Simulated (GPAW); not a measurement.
# Cost against accuracy in the optics of MgO (Periclase), part 2 of 2

Aim: to see which settings the spectrum of MgO (Periclase) depends on, and what each costs. The cell comes from an older database entry, whose edges can differ from later determinations, mostly by under a per cent.

GPAW 26.7.0; DFT, PBE, plane-wave PAW (GPAW data sets), scalar-relativistic, RPA, optical limit.

So far. Step 5 (Scissors of 1.2 eV): ε∞ goes from 3.04 to 2.84 and the main peak goes from 11.0 to 12.2 eV, at about the same cost.

The database entry behind the starting cell differs from later determinations by our own check (about 0.1 % long), so it need not match the best structure at ambient conditions.

## 6. Scissors of 1.6 eV (continued)

The Im ε has structure finer than the step of the table below, so its rows give means over 0.5 eV, whole bins alone (the curve runs from 0 to 14.0 eV). Peaks (eV: height): base run 5.97: 1.33, 6.87: 1.59, 8.89: 3.54, 10.17: 3.16, 11.03: 4.61; scissors of 1.6 eV 7.55: 1.32, 8.52: 1.59, 10.52: 3.55, 11.79: 3.13, 12.67: 4.61.

The runs together. Im ε against photon energy; means over each step:

```csv
photon energy (eV),base run,scissors of 1.6 eV
0.5,0.00308,0.00182
1.0,0.00631,0.00371
1.5,0.00990,0.00570
2.0,0.0141,0.00790
2.5,0.0194,0.0104
3.0,0.0265,0.0133
3.5,0.0374,0.0169
4.0,0.0583,0.0215
4.5,0.142,0.0277
5.0,0.513,0.0373
5.5,0.750,0.0549
6.0,1.02,0.113
6.5,1.11,0.417
7.0,1.33,0.719
7.5,1.54,1.04
8.0,1.94,0.975
8.5,2.81,1.40
9.0,3.20,1.41
9.5,2.89,1.85
10.0,2.81,2.67
10.5,2.78,3.21
11.0,4.29,2.93
11.5,3.37,2.73
12.0,2.70,2.77
12.5,2.36,4.08
13.0,2.13,3.65
13.5,1.72,2.75
```

ε∞ goes from 3.04 to 2.78 and the main peak goes from 11.0 to 12.6 eV, at about the same cost.

## 7. Scissors of 2 eV

File df.py:

```python
from gpaw.response.df import DielectricFunction

df = DielectricFunction('full.gpw', frequencies={'type': 'nonlinear', 'domega0': 0.03, 'omega2': 8},
                        ecut=50,
                        eta=0.15,
                        nbands=20,
                        eshift=2.0,
                        txt='df.txt')
for direction in ['x']:
    df.get_dielectric_function(xc='RPA', direction=direction, filename=f'df_{direction}.csv')
```

Started as:

```sh
$ OMP_NUM_THREADS=1 python df.py
```

Numbers of over 12 decimals in the logs are rounded to 6 here.

The log of the run:

```text
Using integrator: PointIntegrator
NonLinearFrequencyDescriptor(from 0.000 to 111.860 eV, 550 points)
Nonperiodic BCs:  [False False False]
Using integrator: PointIntegrator
NonLinearFrequencyDescriptor(from 0.000 to 111.860 eV, 550 points)
Nonperiodic BCs:  [False False False]

Calculating chi0 body with:
    Ground state adapter containing:
    Number of spins: 1
    Number of kpoints: 2744
    Number of irreducible kpoints: 104
    Number of completely occupied states: 8
    Number of partially occupied states: 8

    Linear response parametrization:
    q_c: [0.0, 0.0, 0.0]
[...]
Calculating chi0 optical extensions with:
    Ground state adapter containing:
    Number of spins: 1
    Number of kpoints: 2744
    Number of irreducible kpoints: 104
    Number of completely occupied states: 8
    Number of partially occupied states: 8

    Linear response parametrization:
    Number of frequency points: 550
    Planewave cutoff: 50.0
    Number of bands: 20
    Number of planewaves: 15
    Broadening (eta): 0.15
Integrating chi0 head and wings.

Symmetries of q_c:
    Direct symmetries (Uq -> q): 48
    Indirect symmetries (TUq -> q): 0
In total 48 allowed symmetries.

104 groups of equivalent kpoints. 96.209913% reduction.

Integral kind: spectral function wings
```

Elapsed: 3.8 s, on 1 thread of Intel Xeon Platinum 8559C (Emerald Rapids), shared host; peak memory 0.2 GiB.

Read-outs, printed or worked out from the files:

* electronic dielectric constant ε∞, mean over x, y and z (by symmetry where fewer were run): 2.732
* main peak of Im epsilon, first axis: 13.03 eV

The Im ε has structure finer than the step of the table below, so its rows give means over 0.5 eV, whole bins alone (the curve runs from 0 to 14.0 eV). Peaks (eV: height): base run 5.97: 1.33, 6.87: 1.59, 8.89: 3.54, 10.17: 3.16, 11.03: 4.61; scissors of 2 eV 7.97: 1.32, 8.89: 1.59, 10.88: 3.52, 12.18: 3.14, 13.00: 4.59.

The runs together. Im ε against photon energy; means over each step:

| photon energy (eV) | base run | scissors of 2 eV |
| --- | --- | --- |
| 0.5 | 0.00308 | 0.00163 |
| 1.0 | 0.00631 | 0.00330 |
| 1.5 | 0.00990 | 0.00507 |
| 2.0 | 0.0141 | 0.00699 |
| 2.5 | 0.0194 | 0.00914 |
| 3.0 | 0.0265 | 0.0116 |
| 3.5 | 0.0374 | 0.0146 |
| 4.0 | 0.0583 | 0.0183 |
| 4.5 | 0.142 | 0.0231 |
| 5.0 | 0.513 | 0.0298 |
| 5.5 | 0.750 | 0.0404 |
| 6.0 | 1.02 | 0.0611 |
| 6.5 | 1.11 | 0.145 |
| 7.0 | 1.33 | 0.514 |
| 7.5 | 1.54 | 0.751 |
| 8.0 | 1.94 | 1.02 |
| 8.5 | 2.81 | 1.11 |
| 9.0 | 3.20 | 1.33 |
| 9.5 | 2.89 | 1.54 |
| 10.0 | 2.81 | 1.94 |
| 10.5 | 2.78 | 2.81 |
| 11.0 | 4.29 | 3.20 |
| 11.5 | 3.37 | 2.89 |
| 12.0 | 2.70 | 2.81 |
| 12.5 | 2.36 | 2.78 |
| 13.0 | 2.13 | 4.29 |
| 13.5 | 1.72 | 3.38 |

ε∞ goes from 3.04 to 2.73, at about the same cost.

## 8. Runs side by side

Times are for 1 thread of Intel Xeon Platinum 8559C (Emerald Rapids), shared host. Results by setting:

```
no.                       run  electronic dielectric constant ε∞, mean over x, y and z (by symmetry where fewer were run)   time  memory (GiB)
  1  dielectric function, RPA                                                                                       3.038  3.7 s           0.2
  2        scissors of 0.4 eV                                                                                       2.967  3.8 s           0.2
  3        scissors of 0.8 eV                                                                                       2.901  3.7 s           0.2
  4        scissors of 1.2 eV                                                                                       2.841  3.7 s           0.2
  5        scissors of 1.6 eV                                                                                       2.784  3.7 s           0.2
  6          scissors of 2 eV                                                                                       2.732  3.8 s           0.2
```

## 9. Summary of results

```yaml
electronic_dielectric_constant_eps_infinity_mean_over_x_y_and_z_by_symmetry_where_fewer_were_run_rpa: 3.04
main_peak_of_im_epsilon_first_axis: 11.0 eV
```

ε∞ moves most in “scissors of 2 eV” (-10 %), “scissors of 1.6 eV” (-8 %) and “scissors of 1.2 eV” (-6 %). Local fields change the static value along x from 3.17 to 3.04 (-4 %). Across the runs of step 8 the electronic dielectric constant ε∞, mean over x, y and z (by symmetry where fewer were run) runs from 2.73 (scissors of 2 eV) to 3.04 (dielectric function, RPA). Excitons and phonon-assisted transitions are missing; PBE gaps are as a rule too small, which pulls the onset down and ε∞ up. The sum runs over mesh points, so small or evenly spaced maxima can still be ripples of the mesh. In this version of GPAW the matrix elements of the optical limit are incomplete, which can lower ε − 1 by up to a tenth where first-row anions or d states rule, and shift it by more in d metals.

[Machine, clock and banner lines and Python warnings are left out of the logs.]

[Logs are printed without paths, hosts, clocks, repeated set-up lines and the standing remarks that a program may print on its own settings, such as how far it seeks lower states.]

[Hosts, paths, dates, database ids (printed as entryN), source tags and the programs' standing remarks are cut or masked in the printed files.]
